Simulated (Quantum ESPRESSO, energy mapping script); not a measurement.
# MnPd: J from the energies of magnetic orders, part 2 of 2

Wanted: the magnetic order of MnPd, its couplings and an estimate of its ordering temperature, by PBE, QE, GBRV.

PBE; plane waves, collinear spin, no spin–orbit coupling.

So far. Step 6 (Run 5 (parallel; cell C, 4 atoms)): The run ends ferromagnetic. For each magnetic atom its energy differs from the parallel run of the first cell by 1.00 meV, an error that one common reference would have brought in. Step 7 (Order 6: compensated +−, cell C of 4 atoms): The run ends antiferromagnetic, 126.86 meV a magnetic atom below the parallel order of its cell (energies taken at zero occupation width, not the printed F).

## 8. Order 7: parallel, cell D of 4 atoms

Level of this step: PBE, GBRV potentials (Quantum ESPRESSO).

A new cell needs its own zero of energy.

This run holds the same structure in another cell (a 2.877 → 3.585 Å, b 3.585 → 4.069 Å, c 5.754 → 4.069 Å).

pw.in

```
&control
  calculation = 'scf'
  prefix = 'pw'
  outdir = './tmp/'
  pseudo_dir = './pseudo/'
  verbosity = 'low'
/
&system
  ibrav = 0
  nat = 4
  ntyp = 2
  ecutwfc = 45
  ecutrho = 360
  nbnd = 52
  occupations = 'smearing'
  smearing = 'fd'
  degauss = 0.00734986
  nspin = 2
  starting_magnetization(1) = 0.2333
/
&electrons
  conv_thr = 1.0e-08
  electron_maxstep = 120
  mixing_beta = 0.3
  mixing_mode = 'plain'
/
ATOMIC_SPECIES
  Mn 54.9380 Mn.upf
  Pd 106.4200 Pd.upf
CELL_PARAMETERS angstrom
  0.00000000 0.00000000 -3.58500000
  2.87700000 2.87700000 0.00000000
  2.87700000 -2.87700000 0.00000000
ATOMIC_POSITIONS crystal
  Mn 0.00000000 0.00000000 0.00000000
  Mn 0.00000000 0.50000000 0.50000000
  Pd 0.50000000 0.50000000 0.00000000
  Pd 0.50000000 0.00000000 0.50000000
K_POINTS automatic
  9 8 8 0 0 0
```

Started as:

```
$ OMP_NUM_THREADS=1 mpirun -n 8 pw.x -nk 8 -in pw.in > pw.out
```

The program printed:

```text
[banner, memory and clock lines left out]
Program PWSCF v.7.5 starts
[...]
unit-cell volume          =     400.4935 (a.u.)^3
     number of atoms/cell      =            4
[...]
number of electrons       =        62.00
     number of Kohn-Sham states=           52
     kinetic-energy cutoff     =      45.0000  Ry
     charge density cutoff     =     360.0000  Ry
[...]
internal energy E=F+TS    =    -819.87280200 Ry
     The total energy is F=E-TS. E is the sum of the following terms:
     one-electron contribution =    -292.25685231 Ry
     hartree contribution      =     186.55231184 Ry
     xc contribution           =    -116.14349132 Ry
     ewald contribution        =    -598.02477022 Ry
     total magnetization       =     8.74 Bohr mag/cell
     absolute magnetization    =     8.93 Bohr mag/cell
     convergence has been achieved in  13 iterations
[key lines of the parts left out:]
!    total energy              =    -819.87744962 Ry
the Fermi energy is    16.8680 ev
```

Run time: 43 s. Hardware: 8 MPI ranks of Arm Neoverse V1, shared host; peak memory 0.98 GiB.

The run ends ferromagnetic. For each magnetic atom its energy differs from the parallel run of the first cell by -0.38 meV, an error that one common reference would have brought in.

## 9. Compensated +− start in cell D (4 atoms)

This order reverses 4 of the 4 neighbours at 2.88 Å, 0 of the 2 neighbours at 3.58 Å and 0 of the 4 neighbours at 4.07 Å, counted for an average magnetic atom.

Changes to pw.in since step 8:

```diff
@@ -10,6 +10,6 @@
   nat = 4
-  ntyp = 2
+  ntyp = 3
   ecutwfc = 45
   ecutrho = 360
-  nbnd = 52
+  nbnd = 49
   occupations = 'smearing'
@@ -19,2 +19,3 @@
   starting_magnetization(1) = 0.2333
+  starting_magnetization(2) = -0.2333
 /
@@ -27,3 +28,4 @@
 ATOMIC_SPECIES
-  Mn 54.9380 Mn.upf
+  Mn1 54.9380 Mn.upf
+  Mn2 54.9380 Mn.upf
   Pd 106.4200 Pd.upf
@@ -34,4 +36,4 @@
 ATOMIC_POSITIONS crystal
-  Mn 0.00000000 0.00000000 0.00000000
-  Mn 0.00000000 0.50000000 0.50000000
+  Mn1 0.00000000 0.00000000 0.00000000
+  Mn2 0.00000000 0.50000000 0.50000000
   Pd 0.50000000 0.50000000 0.00000000
```

The program printed:

```text
[banner, memory and clock lines left out]
Program PWSCF v.7.5 starts
[...]
unit-cell volume          =     400.4935 (a.u.)^3
     number of atoms/cell      =            4
[...]
number of electrons       =        62.00
     number of Kohn-Sham states=           49
     kinetic-energy cutoff     =      45.0000  Ry
     charge density cutoff     =     360.0000  Ry
[...]
internal energy E=F+TS    =    -819.91361356 Ry
     The total energy is F=E-TS. E is the sum of the following terms:
     one-electron contribution =    -291.89672240 Ry
     hartree contribution      =     186.05285083 Ry
     xc contribution           =    -116.04497177 Ry
     ewald contribution        =    -598.02477022 Ry
     total magnetization       =     0.00 Bohr mag/cell
     absolute magnetization    =     8.23 Bohr mag/cell
     convergence has been achieved in  14 iterations
[key lines of the parts left out:]
!    total energy              =    -819.91641512 Ry
the Fermi energy is    17.2846 ev
```

Elapsed: 44 s, on 8 MPI ranks; peak memory 0.99 GiB.

The run ends antiferromagnetic, 271.36 meV a magnetic atom below the parallel order of its cell (energies taken at zero occupation width, not the printed F).

## 10. Run 9 (parallel; cell E, 4 atoms)

A new cell needs its own zero of energy.

This run holds the same structure in another cell (a 3.585 → 2.877 Å, b 4.069 → 4.597 Å, c 4.069 → 4.597 Å, α 90.0 → 102.5°).

pw.in

```
&control
  calculation = 'scf'
  prefix = 'pw'
  outdir = './tmp/'
  pseudo_dir = './pseudo/'
  verbosity = 'low'
/
&system
  ibrav = 0
  nat = 4
  ntyp = 2
  ecutwfc = 45
  ecutrho = 360
  nbnd = 52
  occupations = 'smearing'
  smearing = 'fd'
  degauss = 0.00734986
  nspin = 2
  starting_magnetization(1) = 0.2333
/
&electrons
  conv_thr = 1.0e-08
  electron_maxstep = 120
  mixing_beta = 0.3
  mixing_mode = 'plain'
/
ATOMIC_SPECIES
  Mn 54.9380 Mn.upf
  Pd 106.4200 Pd.upf
CELL_PARAMETERS angstrom
  -2.87700000 0.00000000 0.00000000
  0.00000000 2.87700000 3.58500000
  0.00000000 2.87700000 -3.58500000
ATOMIC_POSITIONS crystal
  Mn 0.00000000 0.00000000 0.00000000
  Mn 0.00000000 0.50000000 0.50000000
  Pd 0.50000000 0.50000000 0.00000000
  Pd 0.50000000 0.00000000 0.50000000
K_POINTS automatic
  11 8 8 0 0 0
```

The program printed:

```text
[banner, memory and clock lines left out]
Program PWSCF v.7.5 starts
[...]
unit-cell volume          =     400.4935 (a.u.)^3
     number of atoms/cell      =            4
[...]
number of electrons       =        62.00
     number of Kohn-Sham states=           52
     kinetic-energy cutoff     =      45.0000  Ry
     charge density cutoff     =     360.0000  Ry
[...]
internal energy E=F+TS    =    -819.87284529 Ry
     The total energy is F=E-TS. E is the sum of the following terms:
     one-electron contribution =    -292.25291343 Ry
     hartree contribution      =     186.54542133 Ry
     xc contribution           =    -116.14058297 Ry
     ewald contribution        =    -598.02477022 Ry
     total magnetization       =     8.71 Bohr mag/cell
     absolute magnetization    =     8.91 Bohr mag/cell
     convergence has been achieved in  13 iterations
[key lines of the parts left out:]
!    total energy              =    -819.87737805 Ry
the Fermi energy is    16.8709 ev
```

Run time: 72 s. Hardware: 8 MPI ranks; peak memory 1.1 GiB; 9.6 min of CPU time.

The run ends ferromagnetic. For each magnetic atom its energy differs from the parallel run of the first cell by -0.29 meV, an error that one common reference would have brought in.

## 11. Compensated +− start in cell E (4 atoms)

This order reverses 2 of the 4 neighbours at 2.88 Å, 2 of the 2 neighbours at 3.58 Å and 4 of the 4 neighbours at 4.07 Å, counted for an average magnetic atom.

Changes to pw.in since step 10:

```diff
@@ -10,6 +10,6 @@
   nat = 4
-  ntyp = 2
+  ntyp = 3
   ecutwfc = 45
   ecutrho = 360
-  nbnd = 52
+  nbnd = 49
   occupations = 'smearing'
@@ -19,2 +19,3 @@
   starting_magnetization(1) = 0.2333
+  starting_magnetization(2) = -0.2333
 /
@@ -27,3 +28,4 @@
 ATOMIC_SPECIES
-  Mn 54.9380 Mn.upf
+  Mn1 54.9380 Mn.upf
+  Mn2 54.9380 Mn.upf
   Pd 106.4200 Pd.upf
@@ -34,4 +36,4 @@
 ATOMIC_POSITIONS crystal
-  Mn 0.00000000 0.00000000 0.00000000
-  Mn 0.00000000 0.50000000 0.50000000
+  Mn1 0.00000000 0.00000000 0.00000000
+  Mn2 0.00000000 0.50000000 0.50000000
   Pd 0.50000000 0.50000000 0.00000000
```

The program printed:

```text
[banner, memory and clock lines left out]
Program PWSCF v.7.5 starts
[...]
unit-cell volume          =     400.4935 (a.u.)^3
     number of atoms/cell      =            4
[...]
number of electrons       =        62.00
     number of Kohn-Sham states=           49
     kinetic-energy cutoff     =      45.0000  Ry
     charge density cutoff     =     360.0000  Ry
[...]
internal energy E=F+TS    =    -819.87325156 Ry
     The total energy is F=E-TS. E is the sum of the following terms:
     one-electron contribution =    -292.08383793 Ry
     hartree contribution      =     186.32749567 Ry
     xc contribution           =    -116.09213908 Ry
     ewald contribution        =    -598.02477022 Ry
     total magnetization       =     0.00 Bohr mag/cell
     absolute magnetization    =     8.29 Bohr mag/cell
     convergence has been achieved in  13 iterations
[key lines of the parts left out:]
!    total energy              =    -819.87978135 Ry
the Fermi energy is    16.9969 ev
```

Elapsed: 71 s, on 8 MPI ranks; peak memory 1.1 GiB.

The run ends antiferromagnetic, 9.56 meV a magnetic atom below the parallel order of its cell (energies taken at zero occupation width, not the printed F).

## 12. From energies to couplings

Each energy difference is a sum of couplings weighted by the pairs that the order reverses. A few near shells are fitted to the differences by least squares. Energies are those extrapolated to zero occupation width, not the free energies F.

Energies from the parallel order of the same cell:

```csv
order,atoms,energy (meV a magnetic atom),moments (μB),moments kept as typed,"opposed neighbours at 2.88, 3.58, 4.07 Å"
parallel in cell A,4,0.00,3.89,yes,"0, 0, 0"
compensated +− in cell A,4,-176.38,3.84,yes,"4, 2, 0"
parallel in cell B,4,0.00,3.91,yes,"0, 0, 0"
compensated +− in cell B,4,19.09,3.90,yes,"0, 2, 0"
parallel in cell C,4,0.00,3.90,yes,"0, 0, 0"
compensated +− in cell C,4,-126.86,3.85,yes,"2, 0, 4"
parallel in cell D,4,0.00,3.90,yes,"0, 0, 0"
compensated +− in cell D,4,-271.36,3.85,yes,"4, 0, 0"
parallel in cell E,4,0.00,3.90,yes,"0, 0, 0"
compensated +− in cell E,4,-9.56,3.87,yes,"2, 2, 4"
```

The Heisenberg fit (each pair counts twice, positive J is ferromagnetic):

```
 pair  distance (Å)  neighbours  J (meV)
Mn–Mn          2.88           4    -29.9
Mn–Mn          3.58           2     18.4
Mn–Mn          4.07           4     4.53
Mn–Mn          4.60           8    -2.71
```

These orders cannot tell some unfitted shells from fitted ones: the value at 2.88 Å holds J(2.88) + 2 J(6.43), the value at 3.58 Å holds J(3.58) + 4 J(6.78) and the value at 4.60 Å holds J(4.60) + 2 J(7.36); other unfitted shells add to the values wholly or in part.

Adding the shell at 5.42 Å gives -29, 22, 4.9, -2.4 and -1.9 meV and a mean-field temperature of 1421 K, an exact solve that tests nothing.

In mean field these couplings order at 1516 K, at q = (0.50, 0.50, 0.00) in fractions of the conventional cell's reciprocal vectors, and give a Curie–Weiss temperature of -668 K.

## 13. Monte Carlo

Mean field ignores fluctuations and overstates the ordering temperature, so the model is also sampled. The heat capacity peaks where order sets in.

Classical unit spins with these couplings on 8×8×8 copies of a cell that holds the lowest order (1024 spins), heat-bath sweeps, cooled from random directions, 883 sweeps to settle and 2649 measured at each temperature, averaged over 8 runs.

```csv
T (K),order along the lowest pattern,net moment,heat capacity (k_B a spin)
182,0.95,0.01,1.06
311,0.90,0.01,1.09
505,0.84,0.01,1.19
634,0.78,0.01,1.29
763,0.72,0.02,1.35
957,0.59,0.02,1.77
1086,0.46,0.02,2.14
1216,0.21,0.02,1.51
1345,0.11,0.02,0.63
1539,0.07,0.02,0.36
1668,0.06,0.02,0.26
```

The smoothed heat capacity peaks at 1101 K.

## 14. Results

```yaml
lowest_order_tried: compensated +− in cell D
largest_fitted_value_a_combination_of_shells_mn_mn_at_2p88_a: -29.9 meV
ordering_temperature_mean_field: 1516 K
heat_capacity_peak_monte_carlo: 1101 K
```

What this shows: Of the orders tried, MnPd prefers the order “compensated +− in cell D” under PBE, QE, GBRV, with 4 of 4 neighbours at 2.88 Å, 0 of 2 neighbours at 3.58 Å and 0 of 4 neighbours at 4.07 Å opposed, and the heat capacity of the fitted model peaks near 1101 K (Monte Carlo, classical spins). The largest fitted value is -30 meV, at 2.88 Å. It is a combination of shells that these orders cannot split, so neither its size nor its sign can be laid on that pair alone. The orders also reverse pairs at 5.42 Å, which are not fitted, so the fitted values hold their part too. No fitted order reverses the pairs at 5.75 Å, so their coupling is unknown and is set to zero in the model. With 5 differences for 4 couplings the fit misses by 22 meV at most, which is not small: farther shells, terms beyond the Heisenberg form or the mesh can cause that. In the fitted orders moments change by up to 1.4 % against the parallel run of the same cell, so their size stays put. Every order is gapless on its mesh at this level. In a metal exchange reaches farther, and a short model of fixed moments is less apt. Monte Carlo puts the peak at 0.73 of the mean-field temperature, since mean field leaves out fluctuations. In tests on simple cubic and body-centred models such peaks lay 5 to 6 % under the bulk value.

Comparison with the measured values:

```
                             quantity  measured  PBE, QE, GBRV, Monte Carlo
ordering temperature (spin model) (K)       780              1101 (+41.1 %)
```

Measured values from arxiv:2003.11569 (2020).

Verdict: The ordering temperature is off by +41.1 %: a clear miss. No cell relaxation is part of this session.

[Logs and program files are shortened in this print: banners, set-up blocks, solver, clock and traceback lines can be left out without a mark of their own.]

[Logs are printed without paths, hosts, clocks, repeated set-up lines and the standing remarks that a program may print on its own settings, such as how far it seeks lower states.]

[Hosts, paths, dates, database ids (printed as entryN), source tags and the programs' standing remarks are cut or masked in the printed files.]

[Where a cell is said to come from a database of computed structures, the database is the Materials Project.]
